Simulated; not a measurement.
## Formation energy and levels of the substitutional impurity In_Li in LiF (Fm-3m)

Charge states of In_Li in LiF (Fm-3m), set against the band edges. Model: a cell of 54 host atoms with 1 Li taken out and 1 In put in.

Method: place-levels on PBEsol runs: charge-transition levels and formation energies with image-charge correction and potential alignment at the atomic sites; PAW set soft_1.

## 1. The starting structure

The cell holds 54 atoms: 26 Li, 27 F and 1 In. Cell: a = 8.499 Å, b = 8.499 Å, c = 8.499 Å, α = 60.0°, β = 60.0°, γ = 60.0°. It derives from LiF (space group Fm-3m). Nearest the centre at fractional (0.667, 0.667, 0.333): In51 at 0.00 Å, F28 at 2.00 Å, F34 at 2.00 Å, F32 at 2.00 Å, F44 at 2.00 Å, F46 at 2.00 Å, F50 at 2.00 Å, Li13 at 2.83 Å.

Structure file:

```xyz
54
Lattice="0.0000 6.0099 6.0099 6.0099 0.0000 6.0099 6.0099 6.0099 0.0000" Properties=species:S:1:pos:R:3 pbc="T T T"
Li    0.0000    0.0000    0.0000
F     2.0033    2.0033    2.0033
Li    2.0033    2.0033    0.0000
F     4.0066    4.0066    2.0033
Li    4.0066    4.0066    0.0000
F     6.0099    6.0099    2.0033
Li    2.0033    0.0000    2.0033
F     4.0066    2.0033    4.0066
Li    4.0066    2.0033    2.0033
F     6.0099    4.0066    4.0066
Li    6.0099    4.0066    2.0033
F     8.0132    6.0099    4.0066
Li    4.0066    0.0000    4.0066
F     6.0099    2.0033    6.0099
Li    6.0099    2.0033    4.0066
F     8.0132    4.0066    6.0099
Li    8.0132    4.0066    4.0066
F    10.0165    6.0099    6.0099
Li    0.0000    2.0033    2.0033
F     2.0033    4.0066    4.0066
Li    2.0033    4.0066    2.0033
F     4.0066    6.0099    4.0066
Li    4.0066    6.0099    2.0033
F     6.0099    8.0132    4.0066
Li    2.0033    2.0033    4.0066
F     4.0066    4.0066    6.0099
Li    4.0066    4.0066    4.0066
F     6.0099    6.0099    6.0099
Li    6.0099    6.0099    4.0066
F     8.0132    8.0132    6.0099
Li    4.0066    2.0033    6.0099
F     6.0099    4.0066    8.0132
Li    6.0099    4.0066    6.0099
F     8.0132    6.0099    8.0132
Li    8.0132    6.0099    6.0099
F    10.0165    8.0132    8.0132
Li    0.0000    4.0066    4.0066
F     2.0033    6.0099    6.0099
Li    2.0033    6.0099    4.0066
F     4.0066    8.0132    6.0099
Li    4.0066    8.0132    4.0066
F     6.0099   10.0165    6.0099
Li    2.0033    4.0066    6.0099
F     4.0066    6.0099    8.0132
Li    4.0066    6.0099    6.0099
F     6.0099    8.0132    8.0132
Li    6.0099    8.0132    6.0099
F     8.0132   10.0165    8.0132
Li    4.0066    4.0066    8.0132
F     6.0099    6.0099   10.0165
In    6.0099    6.0099    8.0132
F     8.0132    8.0132   10.0165
Li    8.0132    8.0132    8.0132
F    10.0165   10.0165   10.0165
```

The host's dielectric constants go in as inputs: 2.09 for the electrons alone, 9.46 with the ions, from a response run on this crystal (DFPT, PBEsol) at that run's own cell.

The cell's shortest repeat is 8.5 Å.

## 2. The runs of each charge state

Levels follow from differences of total energies between charge states, each relaxed by itself.

Each atom starts 0.05 Å or so off its site in a random direction: a symmetric start keeps its symmetry, and would miss off-centre moves and Jahn–Teller distortions. Forces are taken at one point at (¼, ¼, ¼). The cell holds 1 electron more than the neutral one, with a uniform background that keeps it neutral on the whole. The electron count is odd, so at least one spin is unpaired; this run locks the moment at 1 μB.

The sampling was tested on the host first: at the k-points planned (1x1x1 shifted 0.25 0.25 0.25) its energy lies 0.006 eV an atom from the dense-mesh value, under the bound of 0.02 eV set for this test; that bounds the host's error, not the defect's.

One state's input; the others differ in charge, spin, start and seed, and in occupations where the table says so.

Input file qm1_M1.relax/input.yaml:

```yaml
crystal:
  lattice:
    - [0.0, 2.00329385, 2.00329385]
    - [2.00329385, 0.0, 2.00329385]
    - [2.00329385, 2.00329385, 0.0]
  atoms:
    - { symbol: Li, position: [0.0, 0.0, 0.0] }
    - { symbol: F, position: [0.5, 0.5, 0.5] }
  supercell: [3, 3, 3]
  defects: [{ substitution: { at: 50, symbol: In } }]
total_charge: -1
basis:
  ecutwfc: 420
  xc_grid: 2
hamiltonian:
  xc: pbesol
  pseudopotentials: { kind: paw, paw: { folder: soft_1 }, xc_functional: pbe }
kpoints:
  mp_grid: { grid: [1, 1, 1], shift: [0.25, 0.25, 0.25] }
magnetization:
  spin_polarized: true
  initial_magnetization: 1
  spin_locking: { lock_magnetization: hard }
scf:
  occupations: { method: fixed }
  max_iter: 100
output:
  forces: true
  charged_corrections: { epsilon: 2.09, static_epsilon: 9.46 }
relax:
  f_tol: 0.02
  max_steps: 80
  random_displacement: { amplitude: 0.05, seed: 7810 }
checkpoint:
  write: "../qm1_M1.relax.run"
  compress: false
  write_wavefunctions: true
  write_every: 100000
```

The run is started by

```console
> dft run input.yaml --threads 4 --pin off --max-ram 7536MiB --backend cpu --events-out ev --progress --plain --runs-dir out
```

Defect states can disperse in a cell of this size, so the energy is taken again at a 2×2×2 shifted mesh, on the relaxed structure.

The run of this state that the levels use, under PBEsol:

Input file qm1_M1.point/input.yaml:

```yaml
crystal:
  checkpoint: "../qm1_M1.relax.run"
  host: checkpoint
total_charge: -1
basis:
  ecutwfc: 420
  xc_grid: 2
hamiltonian:
  xc: pbesol
  pseudopotentials: { kind: paw, paw: { folder: soft_1 }, xc_functional: pbe }
kpoints:
  mp_grid: { grid: [2, 2, 2], shift: [0.5, 0.5, 0.5] }
magnetization:
  spin_polarized: true
  initial_magnetization: 1
  spin_locking: { lock_magnetization: hard }
scf:
  occupations: { method: fermi_dirac, width: 0.01 }
  max_iter: 100
output:
  forces: true
  eigenvalues: true
  charged_corrections:
    epsilon: 2.09
    static_epsilon: 9.46
    defect_position: [0.666667, 0.666667, 0.333333]
  eigenstates: { localisation: true }
  populations: true
  efg: {}
  band_densities: [{ bands: [v1, v1] }, { bands: [c1, c1] }]
  write_density: true
  write_potential: true
  volumetric_format: npy
checkpoint:
  read: "../qm1_M1.relax.run"
  write: "../qm1_M1.point.run"
  compress: false
  write_wavefunctions: false
  write_every: 100000
```

Relaxations under PBEsol at one point at (¼, ¼, ¼); times on 4 threads of Arm Neoverse V1, shared host:

```csv
charge,moment (μB),occupations,outcome,steps,largest displacement against the far atoms (Å),time
−1,1,fixed,converged,9,0.43,67 s
0,0,fixed,converged,6,0.32,22 s
+1,1,fixed,converged,5,0.19,37 s
+2,0,fixed,converged,5,0.16,19 s
```

Single points under PBEsol at a 2×2×2 shifted mesh; times on 4 threads of Arm Neoverse V1, shared host:

```csv
charge,moment (μB),occupations,outcome,time
−1,1,fermi-dirac,converged,70 s
0,0,fermi-dirac,converged,31 s
+1,1,fermi-dirac,converged,63 s
+2,0,fermi-dirac,converged,28 s
```

Distances (Å) from In51 to the nearest atoms after relaxation with PBEsol:

```csv
charge,moment (μB),1.,2.,3.,4.,5.,6.
−1,1,F 2.38,F 2.38,F 2.38,F 2.38,F 2.39,F 2.39
0,0,F 2.32,F 2.32,F 2.32,F 2.32,F 2.32,F 2.32
+1,1,F 2.19,F 2.19,F 2.19,F 2.19,F 2.19,F 2.19
+2,0,F 2.06,F 2.06,F 2.06,F 2.06,F 2.06,F 2.06
```

## 3. Placing the levels, PBEsol

A charged cell interacts with its images and the background, and its potential has another zero than the host's. place-levels removes the first by a point-charge model, screened by the static dielectric constant since the ions have relaxed around the charge, and the second by comparing potentials at atoms far from the defect.

The host is a run of the defect-free crystal in the same cutoffs, grids and k-points, so that basis and sampling errors cancel in part in the differences. The host is run in a cell of 2 atoms on a matching mesh. Its band edges are searched through the zone by a band path, so the gap is smaller than, or equal to, that on the mesh. Chemical potentials are energies per atom of Li (bcc) and In (body-centred tetragonal), run with the same functional and cutoff.

Input file levels.point.yaml:

```yaml
host:
  run: host.point.run
states: [qm1_M1.point.run, q0.point.run, qp1_M1.point.run, qp2.point.run]
geometry_from:
  qm1_M1.point.run: qm1_M1.relax.run
  q0.point.run: q0.relax.run
  qp1_M1.point.run: qp1_M1.relax.run
  qp2.point.run: qp2.relax.run
chemical_potentials:
  Li:
    energy: -202.997011
    dataset: <sha256 of the dataset>
  In:
    energy: -5525.471333
    dataset: <sha256 of the dataset>
epsilon: 2.09
static_epsilon: 9.46
vertical:
  - { from: qm1_M1.point.run, to: qm1_M1.point_neutral.run }
  - { from: qp1_M1.point.run, to: qp1_M1.point_neutral.run }
  - { from: qp2.point.run, to: qp2.point_neutral.run }
```

The run is started by

```console
> dft place-levels levels.point.yaml -- --threads 4 --pin off --max-ram 7536MiB
```

Numbers of over 12 decimals in the logs are rounded to 6 here.

What it wrote:

```text
[... repeated set-up lines and file paths are left out, and long positions are rounded to six places ...]
(+2/+1) 4.525 eV above the valence edge, 4.533 eV under the conduction edge
(+1/0) 4.636 eV above the valence edge, 4.421 eV under the conduction edge
(0/-1) 8.471 eV above the valence edge, 0.586 eV under the conduction edge
formation energy of charge +2: -2.708 eV with the Fermi level at the valence edge
formation energy of charge +1: +1.817 eV with the Fermi level at the valence edge
formation energy of charge 0: +6.453 eV with the Fermi level at the valence edge
formation energy of charge -1: +14.924 eV with the Fermi level at the valence edge
vertical -1 to 0: no energy, since no alignment is typed
  the change from vertical[0].from (qm1_M1.point.run) to vertical[0].to (qm1_M1.point_neutral.run): by its potential at epsilon 2.09 it stands at 0.667 0.667 0.335, with an rms radius of about 1.7 Å (1.0 1.0 1.0 Å across the planes of the cell's vectors); [...]
vertical +1 to 0: no energy, since no alignment is typed
  the change from vertical[1].from (qp1_M1.point.run) to vertical[1].to (qp1_M1.point_neutral.run): by its potential at epsilon 2.09 it stands at 0.667 0.666 0.334, with an rms radius of about 1.9 Å (1.1 1.1 1.1 Å across the planes of the cell's vectors); [...]
vertical +2 to 0: no energy, since no alignment is typed
  the change from vertical[2].from (qp2.point.run) to vertical[2].to (qp2.point_neutral.run): by its potential at epsilon 2.09 it stands at 0.667 0.666 0.333, with an rms radius of about 2.1 Å (1.2 1.2 1.2 Å across the planes of the cell's vectors); [...]
  edges by pbesol, gap 9.057 eV; the host is sampled to repeats of 17.00 Å
  the defect's cells are sampled to repeats of 17.00 Å, like sampling
  charge +2: -32504.3294 eV with its correction of +2.465 eV, at epsilon 9.46, aligned at sites: +0.6517 eV, mean over 21 atomic sites at or beyond 4.25 Å from the defect at [0.6667, 0.6667, 0.3333], with -0.000000 for the charge's moments and without [...]
  charge +1: -32498.8080 eV with its correction of +0.923 eV, at epsilon 9.46, aligned at sites: +0.6327 eV, mean over 21 atomic sites at or beyond 4.25 Å from the defect at [0.6667, 0.6667, 0.3333], with +0.000000 for the charge's moments and without [...]
  charge 0: +0.000 eV for its dipole among its images, +0.000 omitted
  charge -1: -32483.7073 eV with its correction of -0.297 eV, at epsilon 9.46, aligned at sites: +0.5877 eV, mean over 21 atomic sites at or beyond 4.25 Å from the defect at [0.6667, 0.6667, 0.3333], with +0.000000 for the charge's moments and without [...]
  of states[3] (qp2.point.run): it parts from the run at its places by a charge that spreads by about 1.2 Å along one vector (1.2 Å or more is wide), by its potential at epsilon 2.09, taken for that of held ions (one typed too small widens it), where the cell [...]
  of states[2] (qp1_M1.point.run): its alignment with the host at atomic sites is doubtful: the cell is too small to show whether the defect's potential has decayed: take a larger one
  of states[1] (q0.point.run): its alignment with the host at atomic sites is doubtful: the cell is too small to show whether the defect's potential has decayed: take a larger one
  of states[0] (qm1_M1.point.run): its alignment with the host at atomic sites is doubtful: the cell is too small to show whether the defect's potential has decayed: take a larger one
  of vertical[2].from (qp2.point.run): it parts from the run at its places by a charge that spreads by about 1.2 Å along one vector (1.2 Å or more is wide), by its potential at epsilon 2.09, taken for that of held ions (one typed too small widens it), where [...]
```

It took 0.46 s on 4 threads of Arm Neoverse V1, shared host.

Levels between the charges placed, in eV above the valence top:

```csv
,gap (eV),(+2/+1),(+1/0),(0/−1)
PBEsol,9.06,4.52,4.64,8.47
```

Corrections by state:

```csv
charge,moment (μB),image terms and alignment (eV),band filling (eV),ε used,"over the lowest of its charge, as the program ranks them, band filling apart (eV)"
+2,0.0,2.465,-,9.46,0.000
+1,1.0,0.923,-,9.46,0.000
0,0.0,0.000,-,-,0.000
−1,1.0,-0.297,-,9.46,0.000
```

The charged structures listed were also run neutral, and place-levels reads from each pair, by the potential or the spins, how wide the charge is by which they differ; that can be the carrier of either run.

```csv
charge,rms radius (Å),spread where it is widest against the cell (Å),wide from (Å),reading
+2,2.1,1.22,1.20,wide
+1,1.9,1.12,1.20,narrow
−1,1.7,0.96,1.20,narrow
```

The neutral runs of these pairs need not share the spin of the lowest neutral state, and very wide values only mean spread over the cell.

From the program's caveats on the states, each cut to its opening words:

- charge +2: it parts from the run at its places by a charge that spreads by about 1.2 Å along one vector (1.2 Å or more is wide), by its potential at epsilon 2.09, taken [...]
- charge +2, +1 (1 μB), 0, −1 (1 μB): its alignment with the host at atomic sites is doubtful: the cell is too small to show whether the defect's potential has decayed: take a larger one

The host's formation energy from the elements is -2.957 eV per atom; it sets how far the chemical potentials can move.

Limit set by the element alone; other compounds of these elements are not counted. Chemical potentials from the elements' reference states: F 0.00 eV, Li -5.91 eV, In 0.00 eV. Formation energies (F-rich), with the Fermi level at the valence top and at the conduction bottom (gap 9.06 eV):

```csv
charge,at valence top (eV),at conduction bottom (eV),correction included (eV)
+2,-8.62,9.49,2.46
+1,-4.10,4.96,0.92
0,0.54,0.54,0.00
−1,9.01,-0.05,-0.30
```

Fermi level (eV), lowest formation energy (eV) and a bar from the least value:
```
     0.00      -8.62 
     0.82      -6.98 #####
     1.65      -5.33 ###########
     2.47      -3.69 ################
     3.29      -2.04 ######################
     4.11      -0.39 ###########################
     4.94       0.54 ##############################
     5.77       0.54 ##############################
     6.59       0.54 ##############################
     7.41       0.54 ##############################
     8.23       0.54 ##############################
     9.06      -0.05 ############################
```

Limit set by the element alone; other compounds of these elements are not counted. Chemical potentials from the elements' reference states: Li 0.00 eV, F -5.91 eV, In 0.00 eV. Formation energies (Li-rich), with the Fermi level at the valence top and at the conduction bottom (gap 9.06 eV):

```csv
charge,at valence top (eV),at conduction bottom (eV),correction included (eV)
+2,-2.71,15.41,2.46
+1,1.82,10.87,0.92
0,6.45,6.45,0.00
−1,14.92,5.87,-0.30
```

| Fermi level (eV) | lowest formation energy (eV) |
| --- | --- |
| 0.00 | -2.71 |
| 0.82 | -1.06 |
| 1.65 | 0.58 |
| 2.47 | 2.23 |
| 3.29 | 3.87 |
| 4.11 | 5.52 |
| 4.94 | 6.45 |
| 5.77 | 6.45 |
| 6.59 | 6.45 |
| 7.41 | 6.45 |
| 8.23 | 6.45 |
| 9.06 | 5.87 |

## 4. The same at the relaxations' own k-points

The relaxations' own energies give the levels at their sampling, for comparison.

Input file levels.relax_mesh.yaml:

```yaml
host:
  run: host.relax.run
states: [qm1_M1.relax.run, q0.relax.run, qp1_M1.relax.run, qp2.relax.run]
chemical_potentials:
  Li:
    energy: -202.997011
    dataset: <sha256 of the dataset>
  In:
    energy: -5525.471333
    dataset: <sha256 of the dataset>
```

The run is started by

```console
> dft place-levels levels.relax_mesh.yaml -- --threads 4 --pin off --max-ram 7536MiB
```

What it wrote:

```text
(+2/+1) 4.469 eV above the valence edge, 4.580 eV under the conduction edge
(+1/0) 4.577 eV above the valence edge, 4.472 eV under the conduction edge
(0/-1) 8.373 eV above the valence edge, 0.676 eV under the conduction edge
formation energy of charge +2: -2.658 eV with the Fermi level at the valence edge
formation energy of charge +1: +1.811 eV with the Fermi level at the valence edge
formation energy of charge 0: +6.388 eV with the Fermi level at the valence edge
formation energy of charge -1: +14.761 eV with the Fermi level at the valence edge
  edges by pbesol, gap 9.049 eV; the host is sampled to repeats of 8.50 Å
[... the lines on each state left out ...]
```

Wall time 0.14 s (4 threads).

Levels between neighbouring charges, in eV above the valence top:

```csv
,gap (eV),(+2/+1),(+1/0),(0/−1)
"one point at (¼, ¼, ¼)",9.05,4.47,4.58,8.37
a 2×2×2 shifted mesh,9.06,4.52,4.64,8.47
```

Going from one point at (¼, ¼, ¼) to a 2×2×2 shifted mesh moves the levels that carry no band-filling term by up to 0.10 eV and formation energies against the elements by up to 0.16 eV.

## 5. Outcome

```yaml
gap_of_the_host: 9.06 eV (PBEsol)
level_plus_2_plus_1: 4.52 eV above the valence top
level_plus_1_over_0: 4.64 eV above the valence top
level_0_minus_1: 8.47 eV above the valence top
lowest_of_the_charges_placed_just_above_the_valence_top_0p02_ev: +2
lowest_of_the_charges_placed_just_below_the_conduction_bottom_0p02_ev: −1
lowest_formation_energy_at_mid_gap_of_the_charges_run_f_rich: 0.43 eV
lowest_formation_energy_at_mid_gap_of_the_charges_run_li_rich: 6.35 eV
```

What this shows: Of the charges placed (−1, 0, +1 and +2), the lowest changes at 4.52 eV (+2/+1), 4.64 eV (+1/0) and 8.47 eV (0/−1) above the valence top, in a gap of 9.06 eV. Charges above +2 and below −1 were not placed, so these runs say nothing of levels that involve them. States placed: +2 at 0 μB; +1 at 1 μB; 0 at 0 μB; −1 at 1 μB. Other spin states or structures, where not listed, weren't placed. Corrections reach 2.5 eV, so the cell is small for these charges and their levels are rough. In is taken at its element; compounds, which aren't counted here, bound the chemical potentials and would shift these formation energies. Going from one point at (¼, ¼, ¼) to a 2×2×2 shifted mesh moves the levels that carry no band-filling term by up to 0.10 eV and formation energies against the elements by up to 0.16 eV. The program doubts the alignment of potentials for at least one state, a sign that the cell is small. Keep in mind: the images are only 8.5 Å apart; PBEsol makes the gap too small and tends to spread out bound carriers; where a gas molecule sets a chemical potential or the host's formation energy, its binding is uncorrected; spin–orbit coupling, which can matter with heavy atoms, is left out.

[Logs are printed without paths, hosts, clocks, repeated set-up lines and the standing remarks that a program may print on its own settings, such as how far it seeks lower states.]

[Hosts, paths, dates, database ids (printed as entryN), source tags and the programs' standing remarks are cut or masked in the printed files.]

[Where a table of states has a column of steps, it counts the stored structures, which are thinned; the runs took as many ionic steps or more.]

[A defect's name tells the site on which it was built; relaxed atoms can leave that site.]

[For some hosts the program warned that the k-mesh of the response run may be too coarse for force constants and the static dielectric constant; such warnings are not shown here.]
